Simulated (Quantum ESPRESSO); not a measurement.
Records of electronic-structure calculations.

### BaLiF3 (Pm-3m): zone-centre phonons

It takes space group Pm-3m (No. 221, cubic). The conventional cell has a = 3.901 Å, b = 3.901 Å, c = 3.901 Å, α = 90.00°, β = 90.00°, γ = 90.00°. Nearest to Ba lie 12 F at 2.76 Å. Nearest to Li lie 6 F at 1.95 Å. F has 2 Li at 1.95 Å and 4 Ba at 2.76 Å nearest. Farther neighbours and most contacts between anions are not listed.

```xyz
5
Lattice="3.9014 0.0000 0.0000 0.0000 3.9014 0.0000 0.0000 0.0000 3.9014" Properties=species:S:1:pos:R:3 pbc="T T T"
Ba    0.0000    0.0000    0.0000
Li    1.9507    1.9507    1.9507
F     0.0000    1.9507    1.9507
F     1.9507    1.9507    0.0000
F     1.9507    0.0000    1.9507
```

```
method                                                                 : DFT LDA, scalar-relativistic, plane waves, GBRV ultrasoft pseudopotentials
program                                                                : Quantum ESPRESSO 7.5
settings of one run                                                    : cutoff 55 Ry, 8×8×8 k-mesh, fixed occupations, response threshold 1.00e-18, field response on, q point (0, 0, 0)
notes                                                                  : These are harmonic frequencies at zero temperature: anharmonic shifts and linewidths and thermal expansion are left out. Spin-orbit coupling is left out, which can matter for the heavy elements here. The structure comes from a database and need not be the phase that is stable at ambient conditions.
space group after relaxation                                           : Pm-3m
volume per atom                                                        : 11.9 Å³
gap on the k-mesh                                                      : 6.63 eV
highest optical zone-centre mode (no LO-TO term)                       : 404.3 cm⁻¹
lowest optical zone-centre mode                                        : 153.4 cm⁻¹
highest mode moved by the LO-TO term                                   : 514.2 cm⁻¹
mean high-frequency dielectric constant                                : 2.73
largest Born charge in size (third of the trace)                       : 2.79 e
mean static dielectric constant                                        : 12.1
imaginary optical modes at the zone centre (no q mesh in this session) : none
```

At the LDA level the optical modes of BaLiF3 (Pm-3m) at the zone centre (no LO-TO term) run from 153 to 404 cm⁻¹. Along the directions run, the highest mode that the macroscopic field moves lies at 514 cm⁻¹.

Wall times in the study that this comes from, which may hold more runs than are used here (LDA, BaLiF3, 5 atoms), on shared hosts:

| program | run | k-mesh | cutoff | hardware | runs | wall time |
| --- | --- | --- | --- | --- | --- | --- |
| Quantum ESPRESSO's pw.x | SCF | 4×4×4 | 55 Ry | 4 MPI ranks of Arm Neoverse V2 | 1 | 5.9 s |
| Quantum ESPRESSO's pw.x | cell relaxation | 6×6×6 | 66 Ry | 4 MPI ranks of Arm Neoverse V2 | 1 | 53 s |
| Quantum ESPRESSO's pw.x | SCF | 8×8×8 | 55 Ry | 4 MPI ranks of Arm Neoverse V2 | 5 | 13 to 14 s each |
| Quantum ESPRESSO's ph.x | phonons by linear response | 8×8×8 | 55 Ry | 4 MPI ranks of Arm Neoverse V2 | 5 | 6.3 to 6.6 min each |
| Quantum ESPRESSO's dynmat.x | zone-centre modes, IR and Raman | 8×8×8 | 55 Ry | 1 thread of Arm Neoverse V2 | 2 | 0.45 s each |

Each time is that of one step. Some steps read the files of earlier runs, which need not all be listed here.

[Host names and launcher messages were left out of these logs when they were recorded.]

[Logs are printed without paths, hosts, clocks, repeated set-up lines and the standing remarks that a program may print on its own settings, such as how far it seeks lower states.]

[Hosts, paths, dates, database ids (printed as entryN), source tags and the programs' standing remarks are cut or masked in the printed files.]
